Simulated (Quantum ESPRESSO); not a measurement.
# K (Im-3m): a volume series of phonon spectra

Wanted: mode Grüneisen parameters of K and a free-energy fit over volumes.

Measurements to reproduce:
- heat capacity C_P per formula unit 29.4 J/mol/K near room temperature (given in “High-Throughput Prediction of Finite-Temperature Properties using the Quasi-Harmonic Approximation”, 2016, arXiv:1603.06924)

Main program and level: Quantum ESPRESSO 7.5; DFT PBEsol, scalar-relativistic, plane waves, GBRV ultrasoft pseudopotentials.

The database entry behind the starting cell lists a temperature near 5 K, so it need not match the best structure at ambient conditions.

**1. Set-up**

The structure is cubic, space group Im-3m (No. 229). Conventional cell: a = 5.225 Å, b = 5.225 Å, c = 5.225 Å, α = 90.00°, β = 90.00°, γ = 90.00°. Nearest to K lie 8 K at 4.52 Å.

**2. Probe on a coarse mesh**

Before spending time, one coarse run tells the gap and the pressure of the starting cell.

The input, probe.in:

```
&CONTROL
  calculation = 'scf'
  prefix      = 'x'
  outdir      = './tmp'
  pseudo_dir  = './pseudo'
  tprnfor     = .true.
  tstress     = .true.
  verbosity   = 'high'
/
&SYSTEM
  ibrav       = 0
  nat         = 1
  ntyp        = 1
  ecutwfc     = 40.0
  ecutrho     = 240.0
  occupations = 'smearing'
  smearing    = 'gaussian'
  degauss     = 0.01
/
&ELECTRONS
  conv_thr         = 1.0d-07
  mixing_beta      = 0.7
  electron_maxstep = 100
/
ATOMIC_SPECIES
 K      39.0983  K.upf
CELL_PARAMETERS angstrom
    -2.612500000    2.612500000    2.612500000
     2.612500000   -2.612500000    2.612500000
     2.612500000    2.612500000   -2.612500000
ATOMIC_POSITIONS crystal
 K      0.000000000   0.000000000   0.000000000
K_POINTS automatic
 6 6 6 0 0 0
```

The run is started by

```console
OMP_NUM_THREADS=1 mpirun -n 8 pw.x -nk 8 -in probe.in > probe.out
```

What it wrote:

```text
Program PWSCF v.7.5

     This program is part of the open-source Quantum ESPRESSO suite
     for quantum simulation of materials; please cite
         "P. Giannozzi et al., J. Phys.:Condens. Matter 21 395502 (2009);
         "P. Giannozzi et al., J. Phys.:Condens. Matter 29 465901 (2017);
         "P. Giannozzi et al., J. Chem. Phys. 152 154105 (2020);
     in publications or presentations arising from this work. More details at

     Message from routine setup:
     using ibrav=0 with symmetry is DISCOURAGED, use correct ibrav instead

     G-vector sticks info
     --------------------
     sticks:   dense  smooth     PW     G-vecs:    dense   smooth      PW
     Sum        1315     875    307                30117    16415    3367

     Using Slab Decomposition

     bravais-lattice index     =            0
     lattice parameter (alat)  =       8.5510  a.u.
     unit-cell volume          =     481.3107 (a.u.)^3
     number of atoms/cell      =            1
     number of atomic types    =            1
     number of electrons       =         9.00
     number of Kohn-Sham states=            9
     kinetic-energy cutoff     =      40.0000  Ry
     charge density cutoff     =     240.0000  Ry
     scf convergence threshold =      1.0E-07
     mixing beta               =       0.7000
     number of iterations used =            8  plain     mixing
     Exchange-correlation= SLA  PW   PSX  PSC
                           (   1   4  10   8   0   0   0)

     celldm(1)=   8.550978  celldm(2)=   0.000000  celldm(3)=   0.000000
     celldm(4)=   0.000000  celldm(5)=   0.000000  celldm(6)=   0.000000

     crystal axes: (cart. coord. in units of alat)
               a(1) = (  -0.577350   0.577350   0.577350 )
               a(2) = (   0.577350  -0.577350   0.577350 )
               a(3) = (   0.577350   0.577350  -0.577350 )

     reciprocal axes: (cart. coord. in units 2 pi/alat)
               b(1) = ( -0.000000  0.866025  0.866025 )
               b(2) = (  0.866025 -0.000000  0.866025 )
               b(3) = (  0.866025  0.866025  0.000000 )

     PseudoPot. # 1 for K  read from file:
     ./pseudo/K.upf
     Pseudo is Ultrasoft + core correction, Zval =  9.0
     Using radial grid of  841 points,  6 beta functions with:
                l(1) =   0
                l(2) =   0
                l(3) =   1
                l(4) =   1
                l(5) =   2
                l(6) =   2
     Q(r) pseudized with  6 coefficients,  rinner =    1.500   1.500   1.500
                                                       1.500   1.500

     atomic species   valence    mass     pseudopotential
     K                 9.00    39.09830     K ( 1.00)

     48 Sym. Ops., with inversion, found

                                    s                        frac. trans.

      isym =  1     identity

 cryst.   s( 1) = (     1          0          0      )
                  (     0          1          0      )
                  (     0          0          1      )

 cart.    s( 1) = (  1.0000000  0.0000000  0.0000000 )
                  (  0.0000000  1.0000000 -0.0000000 )
                  ( -0.0000000 -0.0000000  1.0000000 )

      isym =  2     180 deg rotation - cart. axis [0,0,1]

 cryst.   s( 2) = (     0          1          0      )
                  (     1          0          0      )
                  (    -1         -1         -1      )

 cart.    s( 2) = ( -1.0000000 -0.0000000  0.0000000 )
                  ( -0.0000000 -1.0000000 -0.0000000 )
                  (  0.0000000  0.0000000  1.0000000 )

      isym =  3     180 deg rotation - cart. axis [0,1,0]

 cryst.   s( 3) = (     0          0          1      )
                  (    -1         -1         -1      )
                  (     1          0          0      )

 cart.    s( 3) = ( -1.0000000  0.0000000 -0.0000000 )
                  ( -0.0000000  1.0000000  0.0000000 )
                  (  0.0000000 -0.0000000 -1.0000000 )

      isym =  4     180 deg rotation - cart. axis [1,0,0]

 cryst.   s( 4) = (    -1         -1         -1      )
                  (     0          0          1      )
                  (     0          1          0      )

 cart.    s( 4) = (  1.0000000 -0.0000000 -0.0000000 )
                  (  0.0000000 -1.0000000  0.0000000 )
                  ( -0.0000000  0.0000000 -1.0000000 )

      isym =  5     180 deg rotation - cart. axis [1,1,0]

 cryst.   s( 5) = (    -1          0          0      )
[...]
cart.    s( 5) = (  0.0000000  1.0000000 -0.0000000 )
[...]
isym =  6     180 deg rotation - cart. axis [1,-1,0]

 cryst.   s( 6) = (     0         -1          0      )
[...]
cart.    s( 6) = ( -0.0000000 -1.0000000 -0.0000000 )
[...]
isym =  7      90 deg rotation - cart. axis [0,0,-1]

 cryst.   s( 7) = (     1          1          1      )
[...]
cart.    s( 7) = ( -0.0000000  1.0000000  0.0000000 )
[...]
isym =  8      90 deg rotation - cart. axis [0,0,1]

 cryst.   s( 8) = (     0          0         -1      )
[...]
cart.    s( 8) = (  0.0000000 -1.0000000  0.0000000 )
[...]
isym =  9     180 deg rotation - cart. axis [1,0,1]

 cryst.   s( 9) = (    -1          0          0      )
[...]
cart.    s( 9) = (  0.0000000 -0.0000000  1.0000000 )
[...]
isym = 10     180 deg rotation - cart. axis [-1,0,1]

 cryst.   s(10) = (     0          0         -1      )
[...]
cart.    s(10) = (  0.0000000 -0.0000000 -1.0000000 )
[...]
isym = 11      90 deg rotation - cart. axis [0,1,0]

 cryst.   s(11) = (     1          1          1      )
[...]
cart.    s(11) = ( -0.0000000  0.0000000  1.0000000 )
[...]
isym = 12      90 deg rotation - cart. axis [0,-1,0]

 cryst.   s(12) = (     0         -1          0      )
[...]
cart.    s(12) = (  0.0000000  0.0000000 -1.0000000 )
[...]
isym = 13     180 deg rotation - cart. axis [0,1,1]

 cryst.   s(13) = (     1          1          1      )
[...]
cart.    s(13) = ( -1.0000000  0.0000000  0.0000000 )
[...]
isym = 14     180 deg rotation - cart. axis [0,1,-1]

 cryst.   s(14) = (    -1          0          0      )
[...]
cart.    s(14) = ( -1.0000000  0.0000000 -0.0000000 )
[...]
isym = 15      90 deg rotation - cart. axis [-1,0,0]

[...]
------------------
     ethr =  5.35E-09,  avg # of iterations =  3.9

     End of self-consistent calculation

          k = 0.0000 0.0000 0.0000 (  2093 PWs)   bands (ev):

   -30.1130 -13.6146 -13.6146 -13.6146  -0.3342   6.1977   6.1977   6.1978
     7.1287

     occupation numbers
     1.0000   1.0000   1.0000   1.0000   1.0000   0.0000   0.0000   0.0000
     0.0000

          k = 0.1443 0.1443 0.0000 (  2058 PWs)   bands (ev):

   -30.1118 -13.6333 -13.6204 -13.6139   0.0162   5.5614   5.8134   6.4790
     7.0698

     occupation numbers
     1.0000   1.0000   1.0000   1.0000   1.0000   0.0000   0.0000   0.0000
     0.0000

          k = 0.2887 0.2887 0.0000 (  2052 PWs)   bands (ev):

   -30.1093 -13.6715 -13.6330 -13.6138   1.0012   4.0422   5.2648   6.9741
     7.1986

     occupation numbers
     1.0000   1.0000   1.0000   1.0000   1.0000   0.0000   0.0000   0.0000
     0.0000

          k =-0.4330-0.4330 0.0000 (  2058 PWs)   bands (ev):

   -30.1081 -13.6902 -13.6394 -13.6142   2.3118   2.5683   5.0490   6.8083
     7.9017

     occupation numbers
     1.0000   1.0000   1.0000   1.0000   0.0000   0.0000   0.0000   0.0000
     0.0000

          k = 0.2887 0.1443 0.1443 (  2058 PWs)   bands (ev):

   -30.1099 -13.6593 -13.6282 -13.6184   0.6855   4.7197   5.1148   6.7584
     6.8654

     occupation numbers
     1.0000   1.0000   1.0000   1.0000   1.0000   0.0000   0.0000   0.0000
     0.0000

          k = 0.4330 0.2887 0.1443 (  2063 PWs)   bands (ev):

   -30.1081 -13.6808 -13.6433 -13.6200   1.8993   3.3897   4.6135   6.6050
     7.2662

     occupation numbers
     1.0000   1.0000   1.0000   1.0000   0.4377   0.0000   0.0000   0.0000
     0.0000

          k = 0.5774 0.2887 0.2887 (  2055 PWs)   bands (ev):

   -30.1075 -13.6662 -13.6662 -13.6238   3.0785   3.0785   3.4969   6.5113
     7.2872

     occupation numbers
     1.0000   1.0000   1.0000   1.0000   0.0000   0.0000   0.0000   0.0000
     0.0000

          k = 0.2887 0.2887 0.2887 (  2058 PWs)   bands (ev):

   -30.1086 -13.6740 -13.6310 -13.6310   1.6185   4.1485   4.1486   6.3131
     7.5081

     occupation numbers
     1.0000   1.0000   1.0000   1.0000   0.9971   0.0000   0.0000   0.0000
     0.0000

          k = 0.4330 0.4330 0.2887 (  2060 PWs)   bands (ev):

[...]
occupation numbers
[...]
k = 0.0000 0.0000 0.2887 (  2070 PWs)   bands (ev):

[...]
occupation numbers
[...]
k =-0.0000-0.1443 0.4330 (  2056 PWs)   bands (ev):

[...]
occupation numbers
[...]
k =-0.8660-0.2887-0.2887 (  2056 PWs)   bands (ev):

[...]
occupation numbers
[...]
k =-0.7217-0.1443-0.2887 (  2053 PWs)   bands (ev):

   -30.1067 -13.6754 -13.6581 -13.6338   2.4351   3.5774   4.3208   6.1622
     6.6520

     occupation numbers
     1.0000   1.0000   1.0000   1.0000   0.0000   0.0000   0.0000   0.0000
     0.0000

          k =-0.0000-0.0000 0.5774 (  2058 PWs)   bands (ev):

   -30.1063 -13.6648 -13.6543 -13.6543   2.1612   4.0831   5.3403   5.3404
     5.9828

     occupation numbers
     1.0000   1.0000   1.0000   1.0000   0.0020   0.0000   0.0000   0.0000
     0.0000

          k =-0.8660-0.1443-0.1443 (  2040 PWs)   bands (ev):

   -30.1053 -13.6737 -13.6610 -13.6555   3.1595   3.3845   4.9371   5.3250
     6.1145

     occupation numbers
     1.0000   1.0000   1.0000   1.0000   0.0000   0.0000   0.0000   0.0000
     0.0000

          k =-0.8660-0.8660-0.8660 (  1974 PWs)   bands (ev):

   -30.1043 -13.6673 -13.6673 -13.6673   3.5335   5.4126   5.4126   5.4126
     7.5914

     occupation numbers
     1.0000   1.0000   1.0000   1.0000   0.0000   0.0000   0.0000   0.0000
     0.0000

     the Fermi energy is     1.8842 ev

!    total energy              =     -56.91835931 Ry
     estimated scf accuracy    <          1.3E-09 Ry
     smearing contrib. (-TS)   =      -0.00124554 Ry
     internal energy E=F+TS    =     -56.91711376 Ry

     The total energy is F=E-TS. E is the sum of the following terms:
     one-electron contribution =     -37.19324204 Ry
     hartree contribution      =      18.96754035 Ry
     xc contribution           =      -8.83691409 Ry
     ewald contribution        =     -29.85449799 Ry

     convergence has been achieved in   8 iterations

     Forces acting on atoms (cartesian axes, Ry/au):

     atom    1 type  1   force =     0.00000000    0.00000000    0.00000000
     The non-local contrib.  to forces
     atom    1 type  1   force =    -0.00000000   -0.00000000    0.00000000
     The ionic contribution  to forces
     atom    1 type  1   force =    -0.00000000   -0.00000000   -0.00000000
     The local contribution  to forces
     atom    1 type  1   force =     0.00000000    0.00000000    0.00000000
     The core correction contribution to forces
     atom    1 type  1   force =     0.00000000    0.00000000    0.00000000
     The Hubbard contrib.    to forces
     atom    1 type  1   force =     0.00000000    0.00000000    0.00000000
     The SCF correction term to forces
     atom    1 type  1   force =    -0.00000000    0.00000000    0.00000000

     Total force =     0.000000     Total SCF correction =     0.000000

     Computing stress (Cartesian axis) and pressure

          total   stress  (Ry/bohr**3)                   (kbar)     P=       -5.57
  -0.00003783   0.00000000  -0.00000000           -5.57        0.00       -0.00
  -0.00000000  -0.00003783   0.00000000           -0.00       -5.57        0.00
  -0.00000000   0.00000000  -0.00003783           -0.00        0.00       -5.57

     kinetic stress (kbar)   3726.61     -0.00     -0.00
                               -0.00   3726.61     -0.00
                               -0.00     -0.00   3726.61

     local   stress (kbar)  -3839.49     -0.00      0.00
                               -0.00  -3839.49      0.00
                                0.00      0.00  -3839.49

     nonloc. stress (kbar)   2059.41     -0.00     -0.00
                               -0.00   2059.41     -0.00
                               -0.00     -0.00   2059.41

     hartree stress (kbar)   1932.38      0.00     -0.00
                                0.00   1932.38     -0.00
                               -0.00     -0.00   1932.38

     exc-cor stress (kbar)   -716.35     -0.00     -0.00
                               -0.00   -716.35     -0.00
                               -0.00     -0.00   -716.35

     corecor stress (kbar)   -126.60      0.00     -0.00
                                0.00   -126.60     -0.00
                               -0.00     -0.00   -126.60

     ewald   stress (kbar)  -3041.52     -0.00      0.00
                               -0.00  -3041.52      0.00
                                0.00      0.00  -3041.52

     hubbard stress (kbar)      0.00      0.00      0.00
                                0.00      0.00      0.00
                                0.00      0.00      0.00

     DFT-D   stress (kbar)      0.00      0.00      0.00
[...]
XDM     stress (kbar)      0.00      0.00      0.00
[...]
dft-nl  stress (kbar)      0.00      0.00      0.00
                                0.00      0.00      0.00
                                0.00      0.00      0.00

     TS-vdW  stress (kbar)      0.00      0.00      0.00
                                0.00      0.00      0.00
                                0.00      0.00      0.00

     MDB     stress (kbar)      0.00      0.00      0.00
                                0.00      0.00      0.00
                                0.00      0.00      0.00

     3D-RISM stress (kbar)      0.00      0.00      0.00
                                0.00      0.00      0.00
                                0.00      0.00      0.00

     Writing all to output data dir ./tmp/x.save/ :
     XML data file, charge density, pseudopotentials, collected wavefunctions

   JOB DONE.
```

Wall time 2.5 s (8 MPI ranks of Arm Neoverse V1, shared host); 19 s of CPU time.

This step gave:

| Property | Result |
| --- | --- |
| volume per atom | 71.32 Å³ |
| pressure | -0.557 GPa |
| gap on the k-mesh | 0 eV |

The start is under -0.56 GPa at this level and looks like a metal on this mesh.

[end of part 1 of 6]

[Logs are printed without paths, hosts, clocks, repeated set-up lines and the standing remarks that a program may print on its own settings, such as how far it seeks lower states.]

[Hosts, paths, dates, database ids (printed as entryN), source tags and the programs' standing remarks are cut or masked in the printed files.]

[A step with changed settings may run another functional than the one named; its input shows which.]

[Pressures of single members of a volume series are the stress at the run's cutoff; with an incomplete basis they can lie off −dE/dV of the same runs, and they are not shown converged.]
